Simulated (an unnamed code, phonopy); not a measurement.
# Grüneisen parameter of the highest zone-centre mode of wurtzite ZnO: a power law and a soft-mode law tested at a withheld volume

A quasi-harmonic calculation of thermal expansion needs phonon frequencies at many volumes, and each volume costs a full phonon run. For the highest zone-centre mode of wurtzite ZnO I have five volumes. I want to know which simple law carries them to a sixth, 0.97 V₀, whose computed frequency I keep aside as the test.

From its position I take this to be the upper silent B₁ mode, in which like atoms move against each other along the c axis and their dipoles cancel. The transverse polar modes lie well below it. The longitudinal ones, which would compete for the highest rank, are absent because the macroscopic field is left out.

| quantity | symbol | value | unit | origin |
| --- | --- | --- | --- | --- |
| withheld volume over V₀ | v^* | 0.97 | – | setting of the series |
| frequency at V₀ | ω_0 | 553.25 | cm⁻¹ | computed [1] |
| frequency at 0.985 V₀ (first fitted row) | ω_a | 564.87 | cm⁻¹ | computed [1] |
| frequency at 1.05 V₀ (last fitted row) | ω_b | 516.92 | cm⁻¹ | computed [1] |

[1] Computed: unnamed-code runs, post-processed by phonopy 4.10.0, DFT LDA, scalar-relativistic, plane waves, PAW.

The energies and forces come from the unnamed code, and the starting structure from the Crystallography Open Database. Cell shape and atomic positions were relaxed at each volume, so the γ found here is the hydrostatic one. The phonons were then computed in the unnamed code by linear response, which gives the force constants directly as second derivatives of the energy, not from the forces on displaced atoms; phonopy comes in only for the processing afterwards. The frequencies are harmonic, for a static lattice, and V₀ is the volume of zero static pressure.

## Two laws from one definition

I start from the mode Grüneisen parameter:

γ = −d ln ω / d ln V

The volume changes by only a few per cent, so my first approximation is a constant γ. Integration gives

ω = ω₀ (V/V₀)^(−γ)

With X = 100 ln(V/V₀) and Y = 100 ln(ω/ω₀), this is a straight line of slope −γ.

The rival starts from ω² as a force constant over a mass. If a short-range term falls linearly with volume and a long-range term, subtracted from it, hardly changes, then

ω² = ω₀² [1 − 2γ₀(V/V₀ − 1)]

This is Cochran's form, made for polar modes in which the Coulomb forces nearly cancel the short-range ones. A silent mode has no such claim to it, so I use it only as a rival curve.

The laws part at second order. The power law has dγ/d ln V = 0, and the soft-mode law has, at V₀,

dγ/d ln V = γ₀(1 + 2γ₀)

## The straight line

Fitted rows; u = X less its mean, w = Y less its mean; the sums of the last two columns are S_xx and S_xy (computed: unnamed-code runs, post-processed by phonopy 4.10.0, DFT LDA, scalar-relativistic, plane waves, PAW):

| V/V₀ | ω (cm⁻¹) | P (GPa) | X | Y | u | w | u² | u·w |
| --- | --- | --- | --- | --- | --- | --- | --- | --- |
| 0.985 | 564.87 | 2.52 | −1.511 | 2.079 | −3.0736 | 4.2702 | 9.447 | −13.125 |
| 1 | 553.25 | 0.00 | 0.000 | 0.000 | −1.5626 | 2.1912 | 2.442 | −3.424 |
| 1.015 | 541.73 | −2.32 | 1.489 | −2.104 | −0.0736 | 0.0872 | 0.005 | −0.006 |
| 1.03 | 530.82 | −4.46 | 2.956 | −4.139 | 1.3934 | −1.9478 | 1.942 | −2.714 |
| 1.05 | 516.92 | −7.05 | 4.879 | −6.792 | 3.3164 | −4.6008 | 10.999 | −15.258 |
| sum |  |  | 7.813 | −10.956 |  |  | 24.835 | −34.527 |
| mean |  |  | 1.5626 | −2.1912 |  |  |  |  |

The slope is

b = S_xy/S_xx = −34.527/24.835 = −1.390

so γ = 1.39. The intercept is

a = Ȳ − bX̄ = −2.1912 + 1.390 × 1.5626 = −0.0192

Residuals of the line, Y less (intercept + slope × X) (arithmetic):

| X | Y | line | residual |
| --- | --- | --- | --- |
| −1.511 | 2.079 | 2.0811 | −0.0021 |
| 0.000 | 0.000 | −0.0192 | 0.0192 |
| 1.489 | −2.104 | −2.0889 | −0.0151 |
| 2.956 | −4.139 | −4.1280 | −0.0110 |
| 4.879 | −6.792 | −6.8010 | 0.0090 |

For the scatter I square the five residuals, add them, divide by 5 − 2 = 3 and take the root: s = 0.016. Since Y is a hundred times a logarithm, this is a scatter of 0.016 % in frequency.

At the withheld volume

X∗ = 100 ln 0.97 = −3.046

ω∗(power) = 553.25 × exp[(−0.0192 + 1.390 × 3.046)/100] = 553.25 × exp(4.215/100) = 577.07 cm⁻¹

This point lies beyond the first fitted row, on the compressed side, where only the form of the law holds the curve. The standard error of the prediction allows for that distance:

σ = s √[1 + 1/5 + (X∗ − X̄)²/S_xx] = 0.016 × √(1 + 0.2 + 0.8552) = 0.023 %

## The soft-mode line

Here I draw ω² as a straight line in V/V₀ through the first and last fitted rows:

c = (516.92² − 564.87²)/(1.05 − 0.985) = −51870/0.065 = −7.980×10⁵ cm⁻²

ω∗(soft) = √[564.87² − 7.980×10⁵ × (0.97 − 0.985)] = √(564.87² + 11970) = 575.37 cm⁻¹

The line reaches zero at

v_c = 1.05 + 516.92²/(7.980×10⁵) = 1.38

I read this far extrapolation only as a measure of how fast the force constant falls. Since v_c = 1 + 1/(2γ₀), it gives γ₀ = 1/(2 × 0.38), or about 1.3. That is below the power-law value because in this law γ grows with volume, and V₀ lies towards the compressed end of the fitted range.

The fitted rows can already judge that growth. With γ₀ near 1.3, dγ/d ln V is between 4 and 5, so γ should climb by about 0.3 across the range, which is about 6.4 wide in X. A steadily changing slope bows a curve from its chord by one eighth of the climb times the width, here about 0.2 %. The largest residual of the straight line is ten times smaller, and the residuals show no arc.

## Pressure coefficient

To turn volume into pressure I take the bulk modulus from the two rows on either side of V₀:

B₀ = −dP/d ln V = (2.52 + 2.32)/ln(1.015/0.985) = 161 GPa

dω/dP = γω₀/B₀ = 1.39 × 553.25/161 = 4.78 cm⁻¹/GPa

The frequencies of the same two rows differ by about 23 cm⁻¹ over 4.84 GPa, or about 4.8 cm⁻¹/GPa. Since B₀ comes from the same two pressures, this agreement tests only the fitted γ, not B₀.

## The withheld volume

| quantity | estimate | reference | unit | estimate less reference |
| --- | --- | --- | --- | --- |
| frequency at 0.97 V₀, power law | 577.07 | 577.29 (a) | cm⁻¹ | −0.22 (−0.0 %) |
| the same, soft-mode law | 575.37 | 577.29 (a) | cm⁻¹ | −1.9 (−0.3 %) |

(a) Full calculation of the withheld volume, by unnamed-code runs, post-processed by phonopy 4.10.0, DFT LDA, scalar-relativistic, plane waves, PAW.

The power law predicts better. Its miss of 0.22 cm⁻¹ is between one and two standard errors, which I call agreement. The full calculation lies above both predictions, but by too little over the power law to establish a curvature of the opposite sign.

The soft-mode law is 1.9 cm⁻¹ too low, more than ten times the standard error found for the straight line. Its use of only two rows is not to blame: the fitted power law passes within 0.01 % of those same rows, so a power law drawn through them alone would predict nearly the same frequency as before. The fault is the curvature of the soft-mode form.

I would use γ = 1.39 for this mode at modest strains, but not for the crystal as a whole, since some low-lying modes of wurtzite ZnO soften under pressure and have negative γ. Nor does the law foresee the change to the rocksalt structure at higher pressure, where this mode no longer exists.

## What limits the accuracy

Within this calculation, the limit for γ is the numerical scatter of the frequencies, felt most at the end rows. A shift of one Y moves the slope by u/S_xx times that shift, so an error of 0.02 % in the last frequency changes γ by only about 0.003. A common scale error in all the frequencies drops out.

The pressure coefficient also carries the error of B₀, which enters as 1/B₀. LDA mostly makes crystals too stiff. If the true bulk modulus were lower by 10 %, say, with γ and ω₀ unchanged, the coefficient would rise by about 0.5 cm⁻¹/GPa.

Measured cost of this study's runs, whether or not they are used above (unnamed code, LDA, ZnO, 4 atoms, k-mesh 9×9×6, cutoff 420 eV), all on 4 threads of Arm Neoverse V2, shared host:

| run | q-mesh | runs | wall time |
| --- | --- | --- | --- |
| cell relaxation | – | 7 | 2.6 to 8.3 s each |
| DFPT phonons | 3×3×2 | 6 | 3.9 to 4.2 min each |
